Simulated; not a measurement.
## Mn3Si: parallel and opposed starts

Aim: find out whether Mn3Si carries moments, and which collinear order costs least.

Main program and level: unnamed code; PBE; plane-wave spin-polarised DFT, collinear, default PAW files, self-consistent single point.

This is a report of a sequence of runs, with most program output left out.

In doubt: couplings from runs with rigid moments are approximate, which bears on exchange couplings and what follows from them.

### Step 1. The structure

Symmetry: P4/mmm, No. 123, tetragonal system. The conventional cell has a = 2.791 Å, b = 2.791 Å, c = 5.684 Å, α = 90.00°, β = 90.00°, γ = 90.00°. Mn has 4 Si at 2.42 Å and 4 Mn at 2.44 Å nearest. Nearest to Mn lie 12 Mn at 2.44 to 2.79 Å and 2 Si at 2.84 Å. Si has 10 Mn at 2.42 to 2.84 Å and 4 Si at 2.79 Å nearest. Farther neighbours are not listed.

### Step 2. Order 1, typed as ferro +++

The density is converged from the given moments; the state reached depends on that start.

All moments start parallel, the simplest order.

Contents of input.yaml:

```yaml
crystal:
  lattice:
    - [2.791201, 0.0, 0.0]
    - [0.0, 2.791201, 0.0]
    - [0.0, 0.0, 5.684334]
  atoms:
    - { symbol: Mn, position: [0.0, 0.0, 0.746551], spin: 3.5 }
    - { symbol: Mn, position: [0.0, 0.0, 0.253449], spin: 3.5 }
    - { symbol: Mn, position: [0.5, 0.5, 0.0], spin: 3.5 }
    - { symbol: Si, position: [0.5, 0.5, 0.5] }
magnetization:
  spin_polarized: true
kpoints:
  mp_grid: { grid: [14, 14, 8] }
hamiltonian:
  xc: pbe
scf:
  occupations: { method: fermi_dirac, width: 0.15 }
  lower_state_search: "off"
checkpoint:
  write: ground.run
  compress: false
  write_wavefunctions: false
  write_every: 100000
```

Run with:

```sh
$ dft run input.yaml --threads 2 --pin off --max-ram 5120MiB --backend cpu --events-out ev --progress --plain --runs-dir out
```

Elapsed: 29 s, on 2 threads of Arm Neoverse V2, shared host; peak memory 0.69 GiB; 55 s of CPU time.

Site moment by atom:

| atom | site moment (μB) |
| --- | --- |
| Mn1 | -0.32 |
| Mn2 | -0.32 |
| Mn3 | 1.73 |
| Si4 | 0.03 |

The run ends ferrimagnetic, with moments up to 1.73 μB; some typed moments turned over.

### Step 3. Start 2: antiferro q=(0,0,1/2) +−−+−+

Wavevectors q are in fractions of the reciprocal vectors of the first cell as typed.

Now an order with opposed moments, at the same cutoff and smearing.

This order needs a doubled cell of 8 atoms.

input.yaml, the sections that differ from step 2:

```yaml
crystal:
  lattice:
    - [2.791201, 0.0, 0.0]
    - [0.0, 2.791201, 0.0]
    - [0.0, 0.0, 11.368668]
  atoms:
    - { symbol: Mn, position: [0.0, 0.0, 0.3732755], spin: 3.5 }
    - { symbol: Mn, position: [0.0, 0.0, 0.8732755], spin: -3.5 }
    - { symbol: Mn, position: [0.0, 0.0, 0.1267245], spin: -3.5 }
    - { symbol: Mn, position: [0.0, 0.0, 0.6267245], spin: 3.5 }
    - { symbol: Mn, position: [0.5, 0.5, 0.0], spin: -3.5 }
    - { symbol: Mn, position: [0.5, 0.5, 0.5], spin: 3.5 }
    - { symbol: Si, position: [0.5, 0.5, 0.25] }
    - { symbol: Si, position: [0.5, 0.5, 0.75] }
kpoints:
  mp_grid: { grid: [14, 14, 4] }
# magnetization, hamiltonian, scf, checkpoint: as in step 2
```

Wall time 29 s (2 threads); peak memory 1.1 GiB.

Site moment by atom:

| atom | site moment (μB) |
| --- | --- |
| Mn1 | -0.30 |
| Mn2 | 0.30 |
| Mn3 | 0.30 |
| Mn4 | -0.30 |
| Mn5 | -1.71 |
| Mn6 | 1.71 |
| Si7 | 0.00 |
| Si8 | 0.00 |

The run ends antiferromagnetic, with moments up to 1.71 μB; some typed moments turned over, 0.475 meV an atom below the first run in free energy.

### Step 4. Run 3 (antiferro q=(1/2,1/2,1/2) +−+−+−)

This order needs a doubled cell of 8 atoms.

This run holds the same structure in another cell (a 2.791 → 5.582 Å, b 2.791 → 3.947 Å, c 11.369 → 6.333 Å, α 90.0 → 71.8°, β 90.0 → 63.8°, γ 90.0 → 45.0°).

input.yaml, the sections that differ from step 3:

```yaml
crystal:
  lattice:
    - [5.582402, 0.0, 0.0]
    - [2.791201, 2.791201, 0.0]
    - [2.791201, 0.0, 5.684334]
  atoms:
    - { symbol: Mn, position: [0.6267245, 0.0, 0.746551], spin: 3.5 }
    - { symbol: Mn, position: [0.1267245, 0.0, 0.746551], spin: -3.5 }
    - { symbol: Mn, position: [0.8732755, 0.0, 0.253449], spin: 3.5 }
    - { symbol: Mn, position: [0.3732755, 0.0, 0.253449], spin: -3.5 }
    - { symbol: Mn, position: [0.0, 0.5, 0.0], spin: 3.5 }
    - { symbol: Mn, position: [0.5, 0.5, 0.0], spin: -3.5 }
    - { symbol: Si, position: [0.75, 0.5, 0.5] }
    - { symbol: Si, position: [0.25, 0.5, 0.5] }
kpoints:
  mp_grid: { grid: [13, 13, 13] }
# magnetization, hamiltonian, scf, checkpoint: as in step 3
```

Wall time 97 s (2 threads); peak memory 1.5 GiB.

Site moment by atom:

| atom | site moment (μB) |
| --- | --- |
| Mn1 | 0.00 |
| Mn2 | 0.00 |
| Mn3 | 0.00 |
| Mn4 | 0.00 |
| Mn5 | 1.45 |
| Mn6 | -1.45 |
| Si7 | 0.00 |
| Si8 | 0.00 |

The run ends antiferromagnetic, with moments up to 1.45 μB; some typed moments fell under 0.15 μB, 0.142 meV an atom above the first run in free energy.

### Step 5. Start 4: antiferro q=(1/2,1/2,0) +−+−+−

The cell is doubled to 8 atoms to hold this order.

This run holds the same structure in another cell (c 6.333 → 5.684 Å, α 71.8 → 90.0°, β 63.8 → 90.0°).

input.yaml, the sections that differ from step 4:

```yaml
crystal:
  lattice:
    - [5.582402, 0.0, 0.0]
    - [2.791201, 2.791201, 0.0]
    - [0.0, 0.0, 5.684334]
  atoms:
    - { symbol: Mn, position: [0.0, 0.0, 0.746551], spin: 3.5 }
    - { symbol: Mn, position: [0.5, 0.0, 0.746551], spin: -3.5 }
    - { symbol: Mn, position: [0.0, 0.0, 0.253449], spin: 3.5 }
    - { symbol: Mn, position: [0.5, 0.0, 0.253449], spin: -3.5 }
    - { symbol: Mn, position: [0.0, 0.5, 0.0], spin: 3.5 }
    - { symbol: Mn, position: [0.5, 0.5, 0.0], spin: -3.5 }
    - { symbol: Si, position: [0.0, 0.5, 0.5] }
    - { symbol: Si, position: [0.5, 0.5, 0.5] }
kpoints:
  mp_grid: { grid: [7, 14, 8] }
# magnetization, hamiltonian, scf, checkpoint: as in step 4
```

Wall time 52 s (2 threads); peak memory 1.4 GiB; 1.7 min of CPU time.

The run ends antiferromagnetic, with moments up to 1.44 μB; some typed moments fell under 0.15 μB, 1.09 meV an atom above the first run in free energy.

### Step 6. Order 5, typed as antiferro q=(0,0,1/2) +−−++−

This order needs a doubled cell of 8 atoms.

input.yaml, the sections that differ from step 5:

```yaml
crystal:
  lattice:
    - [2.791201, 0.0, 0.0]
    - [0.0, 2.791201, 0.0]
    - [0.0, 0.0, 11.368668]
  atoms:
    - { symbol: Mn, position: [0.0, 0.0, 0.3732755], spin: 3.5 }
    - { symbol: Mn, position: [0.0, 0.0, 0.8732755], spin: -3.5 }
    - { symbol: Mn, position: [0.0, 0.0, 0.1267245], spin: -3.5 }
    - { symbol: Mn, position: [0.0, 0.0, 0.6267245], spin: 3.5 }
    - { symbol: Mn, position: [0.5, 0.5, 0.0], spin: 3.5 }
    - { symbol: Mn, position: [0.5, 0.5, 0.5], spin: -3.5 }
    - { symbol: Si, position: [0.5, 0.5, 0.25] }
    - { symbol: Si, position: [0.5, 0.5, 0.75] }
kpoints:
  mp_grid: { grid: [14, 14, 4] }
# magnetization, hamiltonian, scf, checkpoint: as in step 5
```

Run time: 26 s. Hardware: 2 threads; peak memory 1.1 GiB; 52 s of CPU time.

The run ends antiferromagnetic, with moments up to 1.71 μB, 0.475 meV an atom below the first run in free energy.

### Step 7. Start 6: antiferro q=(0,1/2,0) +−+−+−

This order needs a doubled cell of 8 atoms.

This run holds the same structure in another cell (b 2.791 → 5.582 Å, c 11.369 → 5.684 Å).

input.yaml, the sections that differ from step 6:

```yaml
crystal:
  lattice:
    - [2.791201, 0.0, 0.0]
    - [0.0, 5.582402, 0.0]
    - [0.0, 0.0, 5.684334]
  atoms:
    - { symbol: Mn, position: [0.0, 0.0, 0.746551], spin: 3.5 }
    - { symbol: Mn, position: [0.0, 0.5, 0.746551], spin: -3.5 }
    - { symbol: Mn, position: [0.0, 0.0, 0.253449], spin: 3.5 }
    - { symbol: Mn, position: [0.0, 0.5, 0.253449], spin: -3.5 }
    - { symbol: Mn, position: [0.5, 0.25, 0.0], spin: 3.5 }
    - { symbol: Mn, position: [0.5, 0.75, 0.0], spin: -3.5 }
    - { symbol: Si, position: [0.5, 0.25, 0.5] }
    - { symbol: Si, position: [0.5, 0.75, 0.5] }
kpoints:
  mp_grid: { grid: [14, 7, 8] }
# magnetization, hamiltonian, scf, checkpoint: as in step 6
```

Wall time 75 s (2 threads); peak memory 1.3 GiB; 2.4 min of CPU time.

The run ends antiferromagnetic, with moments up to 1.44 μB; some typed moments fell under 0.15 μB, 2.22 meV an atom below the first run in free energy.

### Step 8. Ranking

Lowest of the starts tried; no proof of the ground state; magnetic atoms are those with over 0.22 μB in the lowest state with moments; «order kept» is no where a typed moment turned over or fell under 0.15 μB. Ranking, by row:

| typed order | final state | order kept | energy over the lowest (meV an atom) | energy (meV a magnetic atom) | largest moment (μB) | net moment (μB a cell) | atoms |
| --- | --- | --- | --- | --- | --- | --- | --- |
| antiferro q=(0,1/2,0) +-+-+- | antiferromagnetic | no | 0 | 0 | 1.444 | 0 | 8 |
| antiferro q=(0,0,1/2) +--++- | antiferromagnetic | yes | 1.75 | 7 | 1.706 | 0 | 8 |
| antiferro q=(0,0,1/2) +--+-+ | antiferromagnetic | no | 1.75 | 7 | 1.706 | 0 | 8 |
| ferro +++ | ferrimagnetic | no | 2.225 | 8.9 | 1.725 | 1.121 | 4 |
| antiferro q=(1/2,1/2,1/2) +-+-+- | antiferromagnetic | no | 2.367 | 9.467 | 1.448 | 0 | 8 |
| antiferro q=(1/2,1/2,0) +-+-+- | antiferromagnetic | no | 3.313 | 13.25 | 1.436 | 0 | 8 |

### Step 9. Summary of results

```yaml
lowest_state_found: antiferromagnetic (typed antiferro q=(0,1/2,0) +−+−+−)
largest_site_moment_in_that_state: 1.44 μB
net_moment_a_cell_in_that_state: 0 μB
next_state: antiferromagnetic, 7.00 meV a magnetic atom higher
```

In words: Of the runs that finished, the antiferromagnetic state from the start «antiferro q=(0,1/2,0) +−+−+−» lies lowest, with moments up to 1.44 μB, 7.0 meV a magnetic atom below the next, another antiferromagnetic state. 5 of 6 starts lost or turned typed moments, so their energies belong to the state reached, not the one typed. A coupling run on the lowest state with moments reads a negative rotation (-8.2 meV a cell at q = (-0.50, 0.00, -0.50) of its cell, a point of a coarse mesh), so another order, collinear or not, may lie lower; for orders in the ranking the self-consistent energies outweigh this reading. The smearing matters: by the energies extrapolated to zero width, «antiferro q=(0,0,1/2) +−−++−» would come first. These are free energies at a smearing of 0.15 eV; extrapolated to zero width the step to the next state is -2.52 meV a magnetic atom.

To bear in mind: The k meshes of the cells are not all equivalent, which blurs small differences. Only free energies at a smearing of 0.15 eV are compared; with states at the Fermi level the differences shift at zero width. Only 5 distinct collinear end states were compared; further patterns, canted and longer-period orders are not in the ranking. The cell is a computed entry of a database, at its computed volume; whether it is the phase that this substance takes at low temperature was not checked, so the results belong to this structure alone. The program's own search for lower states was off in the run that this rests on.

[Logs and program files are shortened in this print: banners, set-up blocks, solver, clock and traceback lines can be left out without a mark of their own.]

[Logs are printed without paths, hosts, clocks, repeated set-up lines and the standing remarks that a program may print on its own settings, such as how far it seeks lower states.]

[Hosts, paths, dates, database ids (printed as entryN), source tags and the programs' standing remarks are cut or masked in the printed files.]

[Where a cell is said to come from a database of computed structures, the database is the Materials Project.]
